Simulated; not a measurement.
# Angle-resolved view of the (111) face of bcc Li (12-atom slab), part 2 of 3

Aim: the bands that angle-resolved photoemission would see on the (111) face of bcc Li (12-atom slab), and the vacuum level.

DFT, LDA, plane-wave PAW, default files, scalar-relativistic.

So far, work function, upper face (eV): step 3 (relaxing the atoms) 3.02.

**4. Bands by layer**

This is the main run. States are solved along the surface zone's path and weighed by where they lie along the normal, since photoemission sees the top layers.

Input file input.yaml:

```yaml
crystal:
  lattice:
    - [4.9628996544, 0.0, 0.0]
    - [2.4814498272, 4.2979971772, 0.0]
    - [0.0, 0.0, 24.1435241482]
  atoms:
    - { symbol: Li, position: [0.0, 0.0, 0.7222873919] }
    - { symbol: Li, position: [0.3333333333, 0.3333333333, 0.6771849076] }
    - { symbol: Li, position: [0.6666666667, 0.6666666667, 0.6473374482] }
    - { symbol: Li, position: [0.0, 0.0, 0.603512506] }
    - { symbol: Li, position: [0.3333333333, 0.3333333333, 0.562939091] }
    - { symbol: Li, position: [0.6666666667, 0.6666666667, 0.520979697] }
    - { symbol: Li, position: [0.0, 0.0, 0.479020303] }
    - { symbol: Li, position: [0.3333333333, 0.3333333333, 0.437060909] }
    - { symbol: Li, position: [0.6666666667, 0.6666666667, 0.396487494] }
    - { symbol: Li, position: [0.0, 0.0, 0.3526625518] }
    - { symbol: Li, position: [0.3333333333, 0.3333333333, 0.3228150924] }
    - { symbol: Li, position: [0.6666666667, 0.6666666667, 0.2777126081] }
kpoints:
  mp_grid: { grid: [12, 12, 1] }
scf:
  occupations: { method: fermi_dirac, width: 0.05 }
  n_extra_bands: 11
hamiltonian:
  xc: lda
  pseudopotentials: { kind: paw }
output:
  forces: true
  write_potential: true
  volumetric_format: []
  efg: { contact_densities: true }
  dos:
    projected: true
    de: 0.05
    e_range: [-30, 12]
    method: { smearing: { sigma: 0.15, scheme: gaussian } }
  eigenstates:
    kpoints:
      - [-0.33333333, 0.33333333, 0.0]
      - [-0.375, 0.3125, 0.0]
      - [-0.41666667, 0.29166667, 0.0]
      - [-0.45833333, 0.27083333, 0.0]
      - [0.5, 0.25, 0.0]
      - [0.45833333, 0.22916667, 0.0]
      # [... 30 more points ...]
      - [-0.375, 0.25, 0.0]
      - [-0.35416667, 0.29166667, 0.0]
    e_range: [-8.0, 4.0]
    unfold:
      supercell_matrix: [[1, 0, 0], [0, 1, 0], [0, 0, 1]]
      layers:
        axis: 3
        edges: [0.103547, 0.374122, 0.447551, 0.552449, 0.625878, 0.896453]
```

Command:

```console
$ dft run input.yaml --threads 2 --pin off --max-ram 4096MiB --backend cpu --events-out ev --progress --plain --runs-dir out
```

Run time: 25 s. Hardware: 2 threads of Arm Neoverse V2, shared host; peak memory 0.77 GiB.

This step gave:

```
free energy                                    : -2418.0659 eV
energy at zero smearing                        : -2418.0405 eV
smearing term TS                               : 0.05079 eV
Fermi energy                                   : -1.030 eV
share of occupied states in no projected shell : 0.0935 of the occupied states in the window
DOS at the Fermi level                         : 6.424 states/eV/cell
work function, upper face                      : 2.999 eV
work function, lower face                      : 2.999 eV
```

A(k,E), total over k along the path and E. Zero: Fermi level.

Values in eV⁻¹, 12 rows by 16 columns, each cell a mean:
```
2.1 2.1 2.4 2.7 2.5 3.5 7.0 5.2 3.2 3.1 2.5 2.0 2.0 2.2 2.1 2.1
1.8 2.2 2.1 2.4 2.8 4.1 2.2 3.2 3.9 2.6 2.5 2.8 2.9 2.7 2.2 1.8
2.9 3.0 3.3 4.0 3.9 1.5 1.1 1.2 2.4 3.6 3.6 3.4 3.4 3.1 3.1 3.0
3.4 3.7 4.6 2.8 1.3 1.1 1.1 1.1 1.2 1.9 2.9 2.6 2.5 3.3 3.9 3.4
5.3 3.6 1.5 1.1 1.1 1.1 1.1 1.1 1.1 1.1 1.5 2.9 2.8 2.7 3.2 5.3
0.9 1.8 1.6 1.4 1.2 1.1 1.1 1.1 1.1 1.2 1.4 2.0 2.5 2.3 1.8 0.8
0.1 0.2 0.8 1.5 1.9 1.8 1.6 1.6 1.9 1.8 1.2 0.4 0.1 0.1 0.1 0.1
0.0 0.0 0.1 0.1 0.2 0.4 0.6 0.6 0.3 0.1 0.1 0.1 0.1 0.0 0.0 0.0
0.0 0.0 0.0 0.0 0.0 0.0 0.0 0.0 0.0 0.0 0.0 0.0 0.0 0.0 0.0 0.0
0.0 0.0 0.0 0.0 0.0 0.0 0.0 0.0 0.0 0.0 0.0 0.0 0.0 0.0 0.0 0.0
0.0 0.0 0.0 0.0 0.0 0.0 0.0 0.0 0.0 0.0 0.0 0.0 0.0 0.0 0.0 0.0
0.0 0.0 0.0 0.0 0.0 0.0 0.0 0.0 0.0 0.0 0.0 0.0 0.0 0.0 0.0 0.0
```
Columns: k along the path (Å⁻¹) from 0 to 2.00; rows upwards: E (eV) from -7.7 to 2.86.

A(k,E), top over k along the path and E. Zero: Fermi level.

Ten even steps from '_' (0.00 eV⁻¹) to '@' (2.39 eV⁻¹), each cell a mean:
```
::::------====::..====**@@##======--::::::....::--==----::::
====------------==----++++++==----======--------::::::--====
....::----------::==++--::--==++==--::::--========----::....
====--::..::----++==::______..--========------::--------====
==--::==++----++==::::::::::::::------========----::--======
::==++----++++--..______________..--==--------====++==::::::
++--::++++--......::::::::::::::......::----::....::--++==++
==++**--....::....________________..::::::::::------------==
++==::::::..____......::::::::....______::----------====++++
....::::....::::..______________....::......--------::::....
______..::::..__....::::::::::....__....::....______________
__________....::::::............::::::..____________________
________________........::..........________________________
____________________________________________________________
____________________________________________________________
____________________________________________________________
____________________________________________________________
____________________________________________________________
____________________________________________________________
____________________________________________________________
____________________________________________________________
____________________________________________________________
```
Columns: k along the path (Å⁻¹) from 0 to 2.00; rows upwards: E (eV) from -7.7 to 2.86.

A(k,E), middle over k along the path and E. Zero: Fermi level.

Ten even steps from '_' (0.00 eV⁻¹) to '@' (1.47 eV⁻¹), each cell a mean:
```
__________........==**%%##%%****++--::..::....::....________
________......::==--..==@@**::::----====--::::::..__________
____....::..--==::::++++::--**--::::....----======::....____
..........==++::--**--______::++++----::......::::==--..::..
--::::++##==::==**--..........::====++**--::::......--==----
--**%%++::--##**..______________..====--**++==++++==----==--
@@++::--**##::......................--::::====::::==****##@@
::==%%##==......__________________....----::==******++++--::
@@##==----::______................____..==**--........::++@@
::--::..__::----::..____________..::--::....--**********++::
____::--::..____..::----------::::..____..----......________
________::----....________________..::--::..________________
____________..::--------------------..______________________
______________________......________________________________
____________________________________________________________
____________________________________________________________
____________________________________________________________
____________________________________________________________
____________________________________________________________
____________________________________________________________
____________________________________________________________
____________________________________________________________
```
Columns: k along the path (Å⁻¹) from 0 to 2.00; rows upwards: E (eV) from -7.7 to 2.86.

Peaks of A(k,E) at the labelled points: for each region the eleven nearest the zero at most, each over 6 % of that point's highest, and the highest may be left out; weight and spread sum the levels within three half widths or 0.3 eV, so near peaks share levels. Peaks of the spectral function, the first 40 of 76 rows:

| point | weight on | E (eV) | A (1/eV) | weight near the peak | rms spread of levels (eV) |
| --- | --- | --- | --- | --- | --- |
| K | total | -1.34 | 10.16 | 3 | 0.001 |
| K | total | -0.94 | 10.15 | 3 | 0.009 |
| K | total | -0.12 | 9.607 | 3 | 0.018 |
| K | total | 0.72 | 6.842 | 2 | 0 |
| K | total | 1.06 | 4.05 | 1 | 0 |
| K | total | 1.44 | 3.661 | 1 | 0 |
| K | total | 2.38 | 6.502 | 2 | 0 |
| K | top | -1.34 | 1.623 | 0.451 | 0.001 |
| K | top | -0.94 | 2.99 | 0.91 | 0.009 |
| K | top | -0.12 | 2.676 | 0.835 | 0.017 |
| K | top | 0.74 | 1.744 | 0.496 | 0 |
| K | top | 1.06 | 1.453 | 0.381 | 0 |
| K | top | 1.44 | 1.254 | 0.343 | 0 |
| K | top | 2.38 | 2.907 | 0.9 | 0 |
| K | middle | -1.34 | 3.033 | 0.94 | 0.001 |
| K | middle | -0.94 | 0.611 | 0.12 | 0.007 |
| K | middle | -0.12 | 3.209 | 1.029 | 0.018 |
| K | middle | 0.72 | 0.988 | 0.291 | 0 |
| K | middle | 1.44 | 0.41 | 0.115 | 0 |
| K | middle | 2.38 | 0.273 | 0.079 | 0 |
| Γ | total | -3.32 | 3.411 | 1 | 0 |
| Γ | total | -2.92 | 3.449 | 1 | 0 |
| Γ | total | -2.14 | 3.293 | 1 | 0 |
| Γ | total | -1.2 | 3.285 | 1 | 0 |
| Γ | total | -0.24 | 3.302 | 1 | 0 |
| Γ | total | 0.84 | 3.342 | 1 | 0 |
| Γ | total | 1.82 | 3.965 | 1 | 0 |
| Γ | total | 2.32 | 10.85 | 4 | 0.054 |
| Γ | total | 2.7 | 10.36 | 6 | 0.105 |
| Γ | total | 2.84 | 12.77 | 6 | 0.105 |
| Γ | top | -3.32 | 0.502 | 0.136 | 0 |
| Γ | top | -2.92 | 1.028 | 0.307 | 0 |
| Γ | top | -2.14 | 1.029 | 0.314 | 0 |
| Γ | top | -1.2 | 0.955 | 0.29 | 0 |
| Γ | top | -0.24 | 1.08 | 0.329 | 0 |
| Γ | top | 0.84 | 1.179 | 0.358 | 0 |
| Γ | top | 1.82 | 1.197 | 0.324 | 0 |
| Γ | top | 2.32 | 1.932 | 0.662 | 0.054 |
| Γ | top | 2.7 | 3.146 | 1.753 | 0.096 |
| Γ | top | 2.84 | 3.83 | 1.753 | 0.096 |

The DOS has structure finer than the step of the table below, so its rows give means over 0.25 eV, whole bins alone (the curve runs from -5.17 to 2.62 eV). Peaks (eV: height): total 0.525: 7.28, 2.425: 7.06; Li 2s -1.775: 3.86, -0.875: 4.65, -0.275: 4.64, 2.425: 2.56; Li 2p* 0.825: 4.81, 1.825: 4.14, 2.525: 4.68.

* holds the states left over by the projection beside any projected weight of its own. Table of DOS by E, zero at the Fermi level; means over each step; values in states/eV/cell:

| E (eV) | total | Li 2s | Li 2p* |
| --- | --- | --- | --- |
| -4.00 | 0 | 0 | 0 |
| -3.75 | 0.00161 | 0.00160 | 0 |
| -3.50 | 0.122 | 0.122 | 3.0e-4 |
| -3.25 | 0.863 | 0.861 | 0.00272 |
| -3.00 | 1.53 | 1.52 | 0.00828 |
| -2.75 | 2.27 | 2.25 | 0.0198 |
| -2.50 | 2.43 | 2.40 | 0.0306 |
| -2.25 | 2.71 | 2.66 | 0.0505 |
| -2.00 | 3.33 | 3.25 | 0.0805 |
| -1.75 | 3.76 | 3.63 | 0.128 |
| -1.50 | 3.46 | 3.30 | 0.161 |
| -1.25 | 4.30 | 4.03 | 0.266 |
| -1.00 | 4.57 | 4.19 | 0.374 |
| -0.75 | 4.95 | 4.40 | 0.548 |
| -0.50 | 4.89 | 4.14 | 0.756 |
| -0.25 | 5.81 | 4.54 | 1.27 |
| 0.00 | 6.47 | 4.54 | 1.93 |
| 0.25 | 7.05 | 3.90 | 3.14 |
| 0.50 | 7.11 | 3.24 | 3.87 |
| 0.75 | 6.87 | 2.37 | 4.50 |
| 1.00 | 5.89 | 1.91 | 3.98 |
| 1.25 | 5.47 | 1.89 | 3.58 |
| 1.50 | 5.21 | 1.61 | 3.60 |
| 1.75 | 5.48 | 1.44 | 4.04 |
| 2.00 | 4.58 | 1.26 | 3.32 |
| 2.25 | 4.90 | 1.62 | 3.28 |
| 2.50 | 6.53 | 2.14 | 4.38 |

This run's widths, added to any smearing of the DOS itself: Gaussian 0.2 eV, Lorentzian 0.2 eV plus 0.03 an eV of depth. The intensity by binding energy, zero at the Fermi level; values in % of the maximum within 13 eV:

| binding energy (eV) | 21.2 eV | 100 eV | 900 eV | 1486.7 eV | 5414.7 eV |
| --- | --- | --- | --- | --- | --- |
| -1.0 | 2.74 | 2.72 | 2.71 | 2.71 | 2.71 |
| -0.5 | 6.56 | 6.52 | 6.47 | 6.47 | 6.47 |
| 0.0 | 56.4 | 55.9 | 55.0 | 54.9 | 54.9 |
| 0.5 | 97.4 | 97.0 | 96.5 | 96.5 | 96.5 |
| 1.0 | 96.6 | 96.8 | 96.9 | 96.9 | 96.9 |
| 1.5 | 81.7 | 81.6 | 82.6 | 82.6 | 82.7 |
| 2.0 | 73.2 | 73.0 | 74.4 | 74.4 | 74.5 |
| 2.5 | 54.8 | 54.1 | 55.8 | 55.9 | 56.0 |
| 3.0 | 35.0 | 34.1 | 35.8 | 35.9 | 36.0 |
| 3.5 | 9.78 | 9.49 | 10.0 | 10.0 | 10.1 |
| 4.0 | 2.85 | 2.80 | 2.90 | 2.91 | 2.91 |
| 4.5 | 1.57 | 1.54 | 1.59 | 1.59 | 1.59 |
| 5.0 | 1.03 | 1.02 | 1.05 | 1.05 | 1.05 |

Maxima picked by a test of local sharpness, so broad peaks and shoulders can be missing; peaks within 0.45 eV of a curve's cut are left out. Valence peaks, by row:

| photon energy (eV) | binding energy (eV) | height (% of the maximum within 13 eV) | main shell | its share (%) |
| --- | --- | --- | --- | --- |
| 21.2 | 0.8 | 100 | Li 2s | 98.38 |
| 21.2 | 0.35 | 97.66 | Li 2s | 97.01 |
| 100 | 0.8 | 100 | Li 2s | 99.69 |
| 900 | 0.8 | 100 | Li 2s | 99.98 |
| 1487 | 0.8 | 100 | Li 2s | 99.99 |
| 5415 | 0.8 | 100 | Li 2s | 100 |

The planar mean, electrostatic potential oscillates, so the rows of the table below give means over windows of 0.5 Å about each position, cut where the curve ends. Its maxima inside the range that stand out by 2 % of the span (Å: eV): 7.15: -0.362, 9.09: -0.195, 9.99: -0.353, 11.03: -0.273, 12.07: -0.263, 13.12: -0.273, 14.16: -0.353, 15.05: -0.195, 16.99: -0.362. Its minima: 6.86: -0.666, 8.05: -1.40, 9.54: -0.637, 10.58: -0.691, 11.62: -0.655, 12.52: -0.655, 13.56: -0.691, 14.61: -0.637, 16.10: -1.40, 17.29: -0.666.

From the Fermi level. The planar mean, electrostatic potential by z; means over each step:

| z (Å) | planar mean, electrostatic potential (eV) |
| --- | --- |
| 0.0 | 3.00 |
| 0.5 | 3.00 |
| 1.0 | 3.00 |
| 1.5 | 3.00 |
| 2.0 | 3.00 |
| 2.5 | 3.00 |
| 3.0 | 2.99 |
| 3.5 | 2.98 |
| 4.0 | 2.95 |
| 4.5 | 2.88 |
| 5.0 | 2.70 |
| 5.5 | 2.31 |
| 6.0 | 1.46 |
| 6.5 | -0.139 |
| 7.0 | -0.512 |
| 7.5 | -0.708 |
| 8.0 | -1.32 |
| 8.5 | -1.06 |
| 9.0 | -0.331 |
| 9.5 | -0.524 |
| 10.0 | -0.406 |
| 10.5 | -0.588 |
| 11.0 | -0.349 |
| 11.5 | -0.556 |
| 12.0 | -0.341 |
| 12.5 | -0.549 |
| 13.0 | -0.354 |
| 13.5 | -0.567 |
| 14.0 | -0.419 |
| 14.5 | -0.546 |
| 15.0 | -0.300 |
| 15.5 | -0.828 |
| 16.0 | -1.35 |
| 16.5 | -0.930 |
| 17.0 | -0.456 |
| 17.5 | -0.432 |
| 18.0 | 1.03 |
| 18.5 | 2.14 |
| 19.0 | 2.62 |
| 19.5 | 2.84 |
| 20.0 | 2.93 |
| 20.5 | 2.97 |
| 21.0 | 2.99 |
| 21.5 | 2.99 |
| 22.0 | 3.00 |
| 22.5 | 3.00 |
| 23.0 | 3.00 |
| 23.5 | 3.00 |

Table of broadened DOS, unweighted empty DOS by E, zero at the Fermi level; read off at these points:

| E (eV) | broadened DOS, unweighted empty DOS (states/eV/cell) |
| --- | --- |
| -0.93 | 7.8e-5 |
| -0.82 | 5.4e-4 |
| -0.62 | 0.0142 |
| -0.53 | 0.0549 |
| -0.33 | 0.466 |
| -0.23 | 1.04 |
| -0.12 | 1.96 |
| -0.03 | 3.15 |
| 0.07 | 4.43 |
| 0.17 | 5.53 |
| 0.28 | 6.30 |
| 0.47 | 6.91 |
| 0.57 | 6.92 |
| 0.78 | 6.64 |
| 0.88 | 6.39 |
| 0.97 | 6.11 |
| 1.18 | 5.63 |
| 1.27 | 5.48 |
| 1.38 | 5.39 |
| 1.57 | 5.31 |
| 1.68 | 5.28 |
| 1.88 | 5.04 |
| 1.98 | 4.90 |

Recipe: projected DOS times atomic cross section and asymmetry factor (linear light, 0° from the polarisation), occupied states only, Fermi edge at 300 K, a Lorentzian width of 0.2 eV growing by 0.03 eV per eV of binding energy, and a resolution of 0.2 eV. Each atom is damped by exp[−depth/(λ cos θ)], θ = 0° from the normal, λ from the universal curve. Curves are cut 10 eV under the photon energy, above any shell that the free atom's threshold puts out of reach, or at the lower edge of the window: 5.2 eV at 21.2 eV, 5.2 eV at 100 eV, 5.2 eV at 900 eV, 5.2 eV at 1486.7 eV and 5.2 eV at 5414.7 eV. A star in tables and legends marks shells that hold the states left over by the projection (9.3 % of the filled ones), a stand-in for orbitals that the files don't project on. Matrix elements of the solid and inelastic losses aren't modelled, nor non-dipole terms, which matter above 3 keV.

How the area divides among the shells (%):

| shell | 21.2 eV | 100 eV | 900 eV | 1486.7 eV | 5414.7 eV |
| --- | --- | --- | --- | --- | --- |
| Li 2s | 98.6 | 99.7 | 100.0 | 100.0 | 100.0 |

Cross sections used, in Mb an electron:

| shell | 21.2 eV | 100 eV | 900 eV | 1486.7 eV | 5414.7 eV |
| --- | --- | --- | --- | --- | --- |
| Li 2s | 0.47 | 0.018 | 5.0e-5 | 1.1e-5 | 1.7e-7 |

(Continued in part 3 of 3.)

[Logs are printed without paths, hosts, clocks, repeated set-up lines and the standing remarks that a program may print on its own settings, such as how far it seeks lower states.]

[Hosts, paths, dates, database ids (printed as entryN), source tags and the programs' standing remarks are cut or masked in the printed files.]

[Maps of the electrostatic potential energy from the program leave out the sawtooth potential of an applied field or a dipole correction, so their vacuum need not be flat; work functions include it.]
